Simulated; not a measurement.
# Ca_Ce (−1) in a 54-atom cell of Cs2CeCl6 (P-3m1), part 3 of 3

Wanted: the geometry of Ca_Ce at charge −1 in Cs2CeCl6 (P-3m1), and the states that it brings. We take a cell of 54 host atoms with 1 Ce taken out and 1 Ca put in.

Plane-wave PAW DFT, PBEsol+U (5 eV) and PBE0; relaxation and single points of a defect supercell at fixed charge in a uniform background.

So far: Starting point; Relaxing the atoms, PBEsol+U (5 eV); Single point on the relaxed structure.

In doubt: the hybrid run may have settled on a false gap or state, so the values of those runs are not to be relied on; a hybrid run on one k-point, which bears on gaps, levels and energies; where a d or f shell is part filled, a hybrid can land on a higher state, so the values of those runs are not to be relied on; a part-filled 4f shell, where there is one, can sit in one of many states, so energies may not be the lowest and differences between runs may mislead; derivatives with an open 4f shell can jump between states, which bears on forces and vibrations.

## 4. Single point on the relaxed structure, PBE0

Level of this step: plane-wave PAW DFT, PBE0; single point of a supercell at fixed charge in a uniform background; PAW set soft_1.

Exact exchange opens the gap and lessens the self-interaction that spreads bound carriers; this run is a single point, since a relaxation would cost many times more. This run also reports how far each state near the gap is spread, and the spin density at the nuclei.

The sampling is now the zone centre alone.

File qm1_M1.hyb/input.yaml:

```yaml
crystal:
  checkpoint: "../qm1_M1.relax_smeared.run"
  host: checkpoint
total_charge: -1
basis:
  ecutwfc: 420
  xc_grid: 2
hamiltonian:
  xc: pbe0
  pseudopotentials: { kind: paw, paw: { folder: soft_1 } }
kpoints:
  mp_grid: { grid: [1, 1, 1] }
magnetization:
  spin_polarized: true
  initial_magnetization: 1
  spin_locking: { lock_magnetization: hard }
scf:
  occupations: { method: fermi_dirac, width: 0.01 }
  max_iter: 100
output:
  forces: true
  charged_corrections:
    epsilon: [3.27, 3.27, 3.08]
    static_epsilon: [9.02, 9.02, 7.33]
    defect_position: [0.333333, 0.666667, 0.5]
  eigenvalues: true
  eigenstates: { localisation: true }
  populations: true
  efg: {}
  write_density: true
  write_potential: true
  volumetric_format: npy
checkpoint:
  write: "../qm1_M1.hyb.run"
  compress: false
  write_wavefunctions: false
  write_every: 100000
```

Run with:

```bash
$ dft run input.yaml --threads 8 --pin off --max-ram 17899MiB --backend cpu --events-out ev --progress --plain --runs-dir out
```

Numbers of over 12 decimals in the logs are rounded to 6 here.

Log:

```text
[...]
Ce: projections on atomic orbitals take those of the free atom [Kr 4d10] 4f1 5s2 5p6 5d1 6s2, of charge +0.00 (hamiltonian.pseudopotentials.projection_atoms); the dataset's partial waves leave at most 1.3e-5 of an orbital's norm unspanned inside its sphere
[...]
Crystal: 54 atoms, lattice volume = 1724.988 Å³
Basis set: ecut = 420 eV, 33845 PW (Γ), exchange–correlation on 180×180×162 points (8 copies of the dense FFT grid, shifted against one another)
Bands: 270, of which v1, the nominal top of the filled ones, is band 216 counted from 1 (215 counted from 0)
Symmetry: 1 space group operations
[...]
k-points: 1
[...]
Starting moments: Σ|m| = 1 μB on 54 of 54 sites
[...]
atom  53  Cl V_zz =    +7.525984   η = 0.5770   by run symmetry: allowed
[...]
--- Band table (eV) ---
[...]
--- Löwdin populations: 54 sites ---
  site symbol       q [e]    m [muB]
     0     Cs      8.2097    -0.0002
     1     Cs      8.2096    -0.0001
[...]
5     Cs      8.2125    -0.0006
[...]
10     Cl      7.6100     0.1784
[...]
13     Cl      7.6042     0.1858
  [... 1 atom left out ...]
    15     Cl      7.6358     0.1461
[...]
28     Cs      8.2127    -0.0012
    29     Cs      8.2127    -0.0012
  [... 4 atoms left out ...]
    34     Ca      8.3561    -0.0028
  [... 10 atoms left out ...]
    45     Cl      7.6110     0.1770
  [... 3 atoms left out ...]
    49     Cl      7.6169     0.1695
  [... 2 atoms left out ...]
    52     Cl      7.6441     0.1353
  [... 1 atom left out ...]
  spilling = 0.003175 (of n_electrons = 431.000000)
[key lines of the parts left out:]
Magnetization: 1.0000 μB (216.0000 up, 215.0000 down)
Free energy (F): -141804.428377 eV
Fermi energy:    1.940466 (↑ 3.067943, ↓ 1.940466) eV
```

It took 16 min on 8 threads of Arm Neoverse V2, shared host; peak memory 5.5 GiB; 2 h of CPU time.

Under PBE0 at the zone centre alone the largest force component on this structure is 0.15 eV/Å, so it isn't at rest in these settings.

Under PBE0 at the zone centre alone, the highest filled state is spin down, spread over 7 of 54 atoms, and the lowest empty one, 0.97 eV above it, is spin down, spread over 7 of 54 atoms.

The largest moments in the atoms' spheres: Cl14 0.16, Cl11 0.15, Cl46 0.15, Cl50 0.14, Cl16 0.12, Cl53 0.11 μB.

Isotropic hyperfine couplings from the contact spin densities (Fermi contact term with core polarisation, no dipolar part), the largest:

| atom | isotope | distance from the centre (Å) | contact spin density (e/Å³) | A (MHz) |
| --- | --- | --- | --- | --- |
| Cs4 | 133Cs | 4.40 | -0.107 | -9.4 |
| Cs5 | 133Cs | 4.40 | -0.105 | -9.2 |
| Cs29 | 133Cs | 4.38 | -0.104 | -9.1 |
| Cs30 | 133Cs | 4.39 | -0.102 | -8.9 |
| Cl14 | 35Cl | 2.68 | 0.0770 | 5.0 |

Spin density in the ac plane at fractional y = 0.667, through the centre, with atoms of Cs and Ce and Cl and Ca within 0.45 Å of it.

Ten even steps from '0' (-2.56 × 1e-3 e/Å³) to '9' (5.49 × 1e-3 e/Å³), each cell a mean:
```
333333333322223333333333333333333333
333333333333333333333333333333333333
333333333333333333333333333333333333
333333223333333333333333333333333333
333333333333333333333333333333333333
333333333223333322222333333333333333
333333222222222222112223333333333333
333332222222222210001223333333333333
333332222222222104950122333333333333
333333222222222103730122333333333333
333333222222222211111223333333333333
333222222221112222222233333333333333
332221112221122222223333333333333333
322101111222222222233333333333333333
321009930122221222233333333333333333
322004511222221222233333333333333333
322100012222222222233333333333333333
332222222233222222333333333333333333
333332233333333333333333333333333333
333333333333333333333333333333333333
333333333333333322333333333333333333
333333333333333333333333333333333333
333333333332223333333333333333333333
333333333321122333333333333333333333
```
Columns run along a (12.9 Å), rows up along c (12.0 Å). Atoms in or near the plane, at fractional coordinates: Cs at (0.00, 0.14), Cs at (0.65, 0.37), Ce at (0.33, 0.00), Cl at (0.16, 0.38), Cl at (0.50, 0.12), Cs at (0.01, 0.63), Cs at (0.66, 0.86), Ca at (0.33, 0.50), Cl at (0.16, 0.88), Cl at (0.51, 0.62).

## 5. What came out

- charge: −1
- total moment: 1.00 μB, locked in the input
- energy gained in the first finished relaxation of this state as set up: 0.61 eV, from the randomly displaced start
- largest displacement from the ideal sites (PBEsol+U (5 eV)): 0.18 Å
- neighbours of Ca35 (PBEsol+U (5 eV)): Cl 2.68, Cl 2.68, Cl 2.68, Cl 2.68, Cl 2.69, Cl 2.69 Å
- move of Ca35 off its site: 0.00 Å
- states at the filling edge (PBEsol+U (5 eV), one point at (¼, ¼, ¼)): filled in part
- largest moment in an atom's sphere (PBEsol+U (5 eV), one point at (¼, ¼, ¼)): 0.13 μB on Cl16, 2.7 Å from the centre; 5 others come within a tenth of that
- highest filled state at the first k-point (PBE0, zone centre alone): spin down, spread over 7 of 54 atoms
- lowest empty state at the first k-point (PBE0, zone centre alone): 0.97 eV above it, spin down, spread over 7 of 54 atoms
- largest moment in an atom's sphere (PBE0, zone centre alone): 0.16 μB on Cl14, 2.7 Å from the centre; 3 others come within a tenth of that

At charge −1 the cell relaxes by 0.61 eV from its start (a figure that depends in part on that start) in its first finished relaxation; after the last one (PBEsol+U (5 eV)) atoms stand up to 0.18 Å from the ideal sites; at the first k-point (PBE0, zone centre alone) the highest filled state is spread over 7 of 54 atoms and the lowest empty one lies 0.97 eV above it. The energy fell by 0.611 eV from the randomly displaced start; against the sites as typed, Cs29 ends farthest off, by 0.18 Å, once the mean shift is taken out. Under PBEsol+U (5 eV) at one point at (¼, ¼, ¼), some levels at the filling edge are filled in part, under a smearing of 0.01 eV. Fixed occupations did not converge here, and a width of 0.01 eV did. What this leaves open (PBEsol+U (5 eV) results): one k-point off the zone centre stands for the whole zone; gap and trapping depend on the U chosen (Ce f 5.0 eV); spin–orbit coupling, which can matter with heavy atoms, is left out.

[Logs are printed without paths, hosts, clocks, repeated set-up lines and the standing remarks that a program may print on its own settings, such as how far it seeks lower states.]

[Hosts, paths, dates, database ids (printed as entryN), source tags and the programs' standing remarks are cut or masked in the printed files.]

[A defect's name tells the site on which it was built; relaxed atoms can leave that site.]

[For some hosts the program warned that the k-mesh of the response run may be too coarse for force constants and the static dielectric constant; such warnings are not shown here.]
